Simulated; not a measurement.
# ZrO2 (P2_1/c):V_Zr, thermodynamic levels from a 96-atom cell

Aim: at which Fermi levels does V_Zr in ZrO2 (P2_1/c) change its charge? The model is a cell of 96 host atoms with 1 Zr taken out.

Method: place-levels on r2SCAN runs: charge-transition levels and formation energies with image-charge correction and potential alignment at the atomic sites; PAW set soft_1.

## 1. Set-up

The cell holds 95 atoms: 31 Zr and 64 O. Cell: a = 10.304 Å, b = 10.454 Å, c = 10.658 Å, α = 90.0°, β = 99.4°, γ = 90.0°. It derives from ZrO2 (space group P2_1/c). Nearest the centre at fractional (0.638, 0.521, 0.605): O89 at 2.05 Å, O24 at 2.07 Å, O68 at 2.15 Å, O77 at 2.16 Å, O90 at 2.17 Å, O92 at 2.26 Å, O58 at 2.27 Å, Zr1 at 3.35 Å.

Screening for the image-charge correction: ε∞ = principal values (4.99, 5.46, 5.48), ε0 = principal values (17.55, 22.75, 24.92), computed on the host (DFPT, PBEsol, on the r2SCAN cell), and a cell off the functional's own equilibrium shifts the ionic part.

The cell's shortest repeat is 10.3 Å.

## 2. The runs of each charge state

Levels follow from differences of total energies between charge states, each relaxed by itself.

Each atom starts 0.05 Å or so off its site in a random direction. Forces are taken at one point at (¼, ¼, ¼). The cell holds 4 electrons more than the neutral one, with a uniform background that keeps it neutral on the whole.

The sampling was tested on the host first: at the k-points planned (1x1x1 shifted 0.25 0.25 0.25) its energy lies 0.000 eV an atom from the dense-mesh value, under the bound of 0.02 eV set for this test; that bounds the host's error, not the defect's.

One of the inputs; charge, spin and start change from state to state.

The input, qm4.relax/input.yaml:

```yaml
crystal:
  lattice:
    - [10.30448695, 0.0, 0.0035282]
    - [0.0, 10.45403707, 0.0]
    - [-1.74354139, 0.0, 10.51483533]
  atoms:
    - { symbol: Zr, position: [0.36192815, 0.47894413, 0.39512011] }
    - { symbol: Zr, position: [0.36192815, 0.27105587, 0.14512011] }
[... 8 atom lines left out ...]
    - { symbol: O, position: [0.46539761, 0.33315555, 0.32798759] }
[... 2 atom lines left out ...]
    - { symbol: Zr, position: [0.36192815, 0.27105587, 0.64512011] }
[... 8 atom lines left out ...]
    - { symbol: O, position: [0.46539761, 0.33315555, 0.82798759] }
    - { symbol: O, position: [0.46539761, 0.41684445, 0.57798759] }
[... 18 atom lines left out ...]
    - { symbol: O, position: [0.27519842, 0.62868602, 0.51104656] }
[... 5 atom lines left out ...]
    - { symbol: Zr, position: [0.86192815, 0.47894413, 0.39512011] }
[... 8 atom lines left out ...]
    - { symbol: O, position: [0.72480158, 0.37131398, 0.48895344] }
[... 2 atom lines left out ...]
    - { symbol: Zr, position: [0.86192815, 0.47894413, 0.89512011] }
    - { symbol: Zr, position: [0.86192815, 0.27105587, 0.64512011] }
[... 5 atom lines left out ...]
    - { symbol: O, position: [0.72480158, 0.37868602, 0.73895344] }
[... 3 atom lines left out ...]
    - { symbol: O, position: [0.96539761, 0.41684445, 0.57798759] }
[... 2 atom lines left out ...]
    - { symbol: Zr, position: [0.63807185, 0.72894413, 0.35487989] }
[... 1 atom line left out ...]
    - { symbol: O, position: [0.53460239, 0.58315555, 0.42201241] }
[... 8 atom lines left out ...]
    - { symbol: Zr, position: [0.86192815, 0.77105587, 0.64512011] }
    - { symbol: Zr, position: [0.63807185, 0.72894413, 0.85487989] }
    - { symbol: O, position: [0.53460239, 0.58315555, 0.92201241] }
    - { symbol: O, position: [0.53460239, 0.66684445, 0.67201241] }
    - { symbol: O, position: [0.77519842, 0.62868602, 0.51104656] }
[... 1 atom line left out ...]
    - { symbol: O, position: [0.77519842, 0.62131398, 0.76104656] }
[... 2 atom lines left out ...]
    - { symbol: O, position: [0.96539761, 0.91684445, 0.57798759] }
  host:
    repeats: [2, 2, 2]
    atoms:
      - { symbol: Zr, position: [0.72385629, 0.95788826, 0.79024022] }
      - { symbol: Zr, position: [0.72385629, 0.54211174, 0.29024022] }
      # ... 10 more atoms of the perfect host
total_charge: -4
basis:
  ecutwfc: 500
  xc_grid: 2
hamiltonian:
  xc: r2scan
  pseudopotentials: { kind: paw, paw: { folder: soft_1 } }
kpoints:
  mp_grid: { grid: [1, 1, 1], shift: [0.25, 0.25, 0.25] }
scf:
  occupations: { method: fixed }
  max_iter: 60
output:
  forces: true
  charged_corrections:
    epsilon: [[5.41, 0.0, 0.17], [0.0, 5.46, 0.0], [0.17, 0.0, 5.06]]
    static_epsilon: [[24.57, 0.0, 1.56], [0.0, 22.75, 0.0], [1.56, 0.0, 17.9]]
    defect_position: [0.638072, 0.521056, 0.60488]
relax:
  f_tol: 0.02
  max_steps: 80
  random_displacement: { amplitude: 0.05, seed: 8813 }
checkpoint:
  write: "../qm4.relax.run"
  compress: false
  write_wavefunctions: true
  write_every: 100000
```

Command:

```
$ dft run input.yaml --threads 32 --pin off --max-ram 56524MiB --backend cuda --events-out ev --progress --plain --runs-dir out --max-vram 78GiB
```

The relaxed structure is kept and the sampling changed to a 2×2×2 shifted mesh.

The run of this state that the levels use, under r2SCAN:

The input, qm4.point/input.yaml:

```yaml
crystal:
  checkpoint: "../qm4.relax.run"
  host: checkpoint
total_charge: -4
basis:
  ecutwfc: 500
  xc_grid: 2
hamiltonian:
  xc: r2scan
  pseudopotentials: { kind: paw, paw: { folder: soft_1 } }
kpoints:
  mp_grid: { grid: [2, 2, 2], shift: [0.5, 0.5, 0.5] }
scf:
  occupations: { method: fermi_dirac, width: 0.01 }
  max_iter: 60
output:
  forces: true
  eigenvalues: true
  charged_corrections:
    epsilon: [[5.41, 0.0, 0.17], [0.0, 5.46, 0.0], [0.17, 0.0, 5.06]]
    static_epsilon: [[24.57, 0.0, 1.56], [0.0, 22.75, 0.0], [1.56, 0.0, 17.9]]
    defect_position: [0.638072, 0.521056, 0.60488]
  eigenstates: { localisation: true }
  populations: true
  band_densities: [{ bands: [v1, v1] }, { bands: [c1, c1] }]
  write_density: true
  write_potential: true
  volumetric_format: npy
  elf: true
checkpoint:
  read: "../qm4.relax.run"
  write: "../qm4.point.run"
  compress: false
  write_wavefunctions: false
  write_every: 100000
```

Relaxations under r2SCAN at one point at (¼, ¼, ¼); times on 1 × NVIDIA GB200 with 32 threads of Arm Neoverse V2, shared host:

```csv
charge,moment (μB),occupations,outcome,steps,largest displacement against the far atoms (Å),time
−4,0,fixed,converged,4,0.34,8.3 s
−3,1,fixed,converged,6,0.37,19 s
−2,0,fixed,converged,8,0.39,20 s
−2,2,fixed,converged,6,0.50,19 s
−1,1,fixed,converged,7,0.54,32 s
−1,3,fixed,converged,8,0.51,22 s
0,0,fixed,not converged,-,-,3.9 s
0,0,fermi-dirac,converged,16,1.10,35 s
0,2,fixed,converged,10,0.53,34 s
```

Single points under r2SCAN at a 2×2×2 shifted mesh; times on 1 × NVIDIA GB200 with 32 threads of Arm Neoverse V2, shared host:

```csv
charge,moment (μB),occupations,outcome,time
−4,0,fermi-dirac,converged,5.2 s
−3,1,fermi-dirac,converged,11 s
−2,0,fermi-dirac,converged,6.2 s
−2,2,fermi-dirac,converged,12 s
−1,1,fermi-dirac,converged,11 s
−1,3,fermi-dirac,converged,14 s
0,0,fermi-dirac,converged,8.9 s
0,2,fermi-dirac,converged,12 s
```

Distances (Å) from the ideal centre to the nearest atoms after relaxation with r2SCAN:

```csv
charge,moment (μB),1.,2.,3.,4.,5.,6.
−4,0,O 2.18,O 2.20,O 2.36,O 2.42,O 2.43,O 2.44
−3,1,O 2.16,O 2.32,O 2.34,O 2.39,O 2.43,O 2.44
−2,0,O 2.14,O 2.27,O 2.34,O 2.43,O 2.44,O 2.46
−2,2,O 2.14,O 2.16,O 2.36,O 2.38,O 2.44,O 2.46
−1,1,O 2.14,O 2.22,O 2.34,O 2.39,O 2.42,O 2.46
−1,3,O 2.15,O 2.15,O 2.35,O 2.38,O 2.45,O 2.46
0,0,O 2.13,O 2.28,O 2.35,O 2.44,O 2.45,O 2.46
0,2,O 2.16,O 2.23,O 2.36,O 2.39,O 2.43,O 2.45
```

## 3. place-levels, r2SCAN

A charged cell interacts with its images and the background, and its potential has another zero than the host's. place-levels removes the first by a point-charge model, screened by the static dielectric constant since the ions have relaxed around the charge, and the second by comparing potentials at atoms far from the defect.

The host is a run of the defect-free crystal in the same cutoffs, grids and k-points, so that basis and sampling errors cancel in part in the differences. The host is run in a cell of 12 atoms on a matching mesh. Its band edges are searched through the zone by a band path, so the gap is smaller than, or equal to, that on the mesh. Chemical potentials are energies per atom of Zr (hcp), run with the same functional and cutoff.

The input, levels.point.yaml:

```yaml
host:
  run: host.point.run
states: [qm4.point.run, qm3_M1.point.run, qm2.point.run, qm2_M2.point.run, qm1_M1.point.run, qm1_M3.point.run, q0.point.run, q0_M2.point.run]
geometry_from:
  qm4.point.run: qm4.relax.run
  qm3_M1.point.run: qm3_M1.relax.run
  qm2.point.run: qm2.relax.run
  qm2_M2.point.run: qm2_M2.relax.run
  qm1_M1.point.run: qm1_M1.relax.run
  qm1_M3.point.run: qm1_M3.relax.run
  q0.point.run: q0.relax_smeared.run
  q0_M2.point.run: q0_M2.relax.run
  host.point.run: host.relax.run
chemical_potentials:
  Zr:
    energy: -4195.051571
    dataset: "<sha256 of the dataset>"
epsilon:
  - [5.41, 0.0, 0.17]
  - [0.0, 5.46, 0.0]
  - [0.17, 0.0, 5.06]
static_epsilon:
  - [24.57, 0.0, 1.56]
  - [0.0, 22.75, 0.0]
  - [1.56, 0.0, 17.9]
vertical:
  - { from: qm4.point.run, to: qm4.point_neutral.run }
  - { from: qm3_M1.point.run, to: qm3_M1.point_neutral.run }
  - { from: qm2.point.run, to: qm2.point_neutral.run }
  - { from: qm2_M2.point.run, to: qm2_M2.point_neutral.run }
  - { from: qm1_M1.point.run, to: qm1_M1.point_neutral.run }
  - { from: qm1_M3.point.run, to: qm1_M3.point_neutral.run }
```

Command:

```
$ dft place-levels levels.point.yaml -- --threads 32 --pin off --max-ram 56524MiB --backend cuda --max-vram 78GiB
```

Numbers of over 12 decimals in the logs are rounded to 6 here.

Log:

```text
[... repeated set-up lines and file paths are left out, and long positions are rounded to six places ...]
(0/-1) 0.213 eV above the valence edge, 3.946 eV under the conduction edge
(-1/-2) 0.557 eV above the valence edge, 3.602 eV under the conduction edge
(-2/-3) 0.615 eV above the valence edge, 3.543 eV under the conduction edge
(-3/-4) 0.956 eV above the valence edge, 3.203 eV under the conduction edge
formation energy of charge 0: +17.500 eV with the Fermi level at the valence edge
formation energy of charge -1: +17.712 eV with the Fermi level at the valence edge
formation energy of charge -2: +18.269 eV with the Fermi level at the valence edge
formation energy of charge -3: +18.884 eV with the Fermi level at the valence edge
formation energy of charge -4: +19.840 eV with the Fermi level at the valence edge
vertical -4 to 0: no energy, since no alignment is typed
  the change from vertical[0].from (qm4.point.run) to vertical[0].to (qm4.point_neutral.run): by its potential at epsilon [[5.41, 0, 0.17], [0, 5.46, 0], [0.17, 0, 5.06]] it stands at 0.654 0.557 0.619, with an rms radius of about 6.4 Å (3.9 3.6 3.5 Å across [...]
vertical -3 to 0: no energy, since no alignment is typed
  the change from vertical[1].from (qm3_M1.point.run) to vertical[1].to (qm3_M1.point_neutral.run): by its potential at epsilon [[5.41, 0, 0.17], [0, 5.46, 0], [0.17, 0, 5.06]] it stands at 0.860 0.607 0.643, with an rms radius of about 6.2 Å (3.6 3.5 3.7 Å [...]
vertical -2 to 0: no energy, since no alignment is typed
  the change from vertical[2].from (qm2.point.run) to vertical[2].to (qm2.point_neutral.run): by its potential at epsilon [[5.41, 0, 0.17], [0, 5.46, 0], [0.17, 0, 5.06]] it stands at 0.877 0.568 0.638, with an rms radius of about 6.2 Å (3.6 3.6 3.5 Å across [...]
vertical -2 to 0: no energy, since no alignment is typed
  the change from vertical[3].from (qm2_M2.point.run) to vertical[3].to (qm2_M2.point_neutral.run): by its potential at epsilon [[5.41, 0, 0.17], [0, 5.46, 0], [0.17, 0, 5.06]] it stands at 0.969 0.269 0.745, with an rms radius of about 6.3 Å (3.5 3.7 3.7 Å [...]
vertical -1 to 0: no energy, since no alignment is typed
  the change from vertical[4].from (qm1_M1.point.run) to vertical[4].to (qm1_M1.point_neutral.run): by its potential at epsilon [[5.41, 0, 0.17], [0, 5.46, 0], [0.17, 0, 5.06]] it stands at 0.959 0.055 0.976, with an rms radius of about 4.7 Å (2.3 3.0 2.8 Å [...]
vertical -1 to 0: no energy, since no alignment is typed
  the change from vertical[5].from (qm1_M3.point.run) to vertical[5].to (qm1_M3.point_neutral.run): by its potential at epsilon [[5.41, 0, 0.17], [0, 5.46, 0], [0.17, 0, 5.06]] it stands at 0.254 0.019 0.246, with an rms radius of about 5.4 Å (2.8 3.1 3.5 Å [...]
  edges by r2scan, gap 4.159 eV; the host is sampled to repeats of 27.12 Å
  the defect's cells are sampled to repeats of 27.12 Å, like sampling
  charge 0: +0.000 eV for its dipole among its images, +0.123 omitted
[...]
vertical[2].to (qm2.point_neutral.run): levels filled in part (TS 0.013 eV): its energy is of no whole electron's
  of vertical[2].to (qm2.point_neutral.run): its displacements don't fall off away from the defect: farther atoms stand 0.021 Å off the host's places. [...]
  of vertical[3].from (qm2_M2.point.run): its displacements don't fall off away from the defect: farther atoms stand 0.024 Å off the host's places. [...]
  vertical[3].to (qm2_M2.point_neutral.run): levels filled in part (TS 0.017 eV): its energy is of no whole electron's
  of vertical[3].to (qm2_M2.point_neutral.run): its displacements don't fall off away from the defect: farther atoms stand 0.024 Å off the host's places. [...]
  of vertical[4].from (qm1_M1.point.run): its displacements don't fall off away from the defect: farther atoms stand 0.03 Å off the host's places. [...]
  vertical[4].to (qm1_M1.point_neutral.run): levels filled in part (TS 0.011 eV): its energy is of no whole electron's
  of vertical[4].to (qm1_M1.point_neutral.run): its displacements don't fall off
```

Run time: 0.82 s. Hardware: 32 threads of Arm Neoverse V2, shared host.

Under r2SCAN the gap is 4.16 eV, (0/−1) 0.21, (−1/−2) 0.56, (−2/−3) 0.62, (−3/−4) 0.96 eV.

(Part 1 of 2 ends here.)

[Logs are printed without paths, hosts, clocks, repeated set-up lines and the standing remarks that a program may print on its own settings, such as how far it seeks lower states.]

[Hosts, paths, dates, database ids (printed as entryN), source tags and the programs' standing remarks are cut or masked in the printed files.]

[Where a table of states has a column of steps, it counts the stored structures, which are thinned; the runs took as many ionic steps or more.]

[A defect's name tells the site on which it was built; relaxed atoms can leave that site.]

[For some hosts the program warned that the k-mesh of the response run may be too coarse for force constants and the static dielectric constant; such warnings are not shown here.]
